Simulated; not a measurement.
Entries from a set of simulations; values are calculated unless marked as measured.

### Heat carried by phonons in CsCaBr3 (Pm-3m)

Symmetry: Pm-3m, No. 221, cubic system. The conventional cell has a = 5.528 Å, b = 5.528 Å, c = 5.528 Å, α = 90.00°, β = 90.00°, γ = 90.00°. Nearest to Cs lie 12 Br at 3.91 Å. Nearest to Ca lie 6 Br at 2.76 Å. Br has 2 Ca at 2.76 Å and 4 Cs at 3.91 Å nearest. Farther neighbours and most contacts between anions are not listed.

```xyz
5
Lattice="5.5282 0.0000 0.0000 0.0000 5.5282 0.0000 0.0000 0.0000 5.5282" Properties=species:S:1:pos:R:3 pbc="T T T"
Cs    0.0000    0.0000    0.0000
Ca    2.7641    2.7641    2.7641
Br    2.7641    0.0000    2.7641
Br    0.0000    2.7641    2.7641
Br    2.7641    2.7641    0.0000
```

```yaml
method: DFT LDA, scalar-relativistic, plane waves, PAW (and 1 further level or step)
program: unnamed code
settings_of_one_run: cutoff 420 eV, 4×4×4 k-mesh, fixed occupations
cost: 7 runs, 67 s in all on 4 threads of Intel Xeon Platinum 8488C (Sapphire Rapids), shared host (the runs of this entry)
notes: The log warns that the k-mesh is coarse for the response calculation and asks for a check on a denser one.
lowest_frequency_at_the_solved_wavevectors: -27.5 cm⁻¹
conductivity: not obtained
```

No conductivity was obtained: the harmonic spectrum has imaginary modes, so lifetimes built on it are undefined. A phase that is stabilised by thermal motion needs phonons at temperature first. The softest solved mode is 28i cm⁻¹ at q = (-0.5, -0.5, -0.5), and 2 of 4 solved wavevectors carry a mode beyond 8i cm⁻¹.

[Logs are printed without paths, hosts, clocks, repeated set-up lines and the standing remarks that a program may print on its own settings, such as how far it seeks lower states.]

[Hosts, paths, dates, database ids (printed as entryN), source tags and the programs' standing remarks are cut or masked in the printed files.]

[A step with changed settings may run another functional than the one named; its input shows which.]
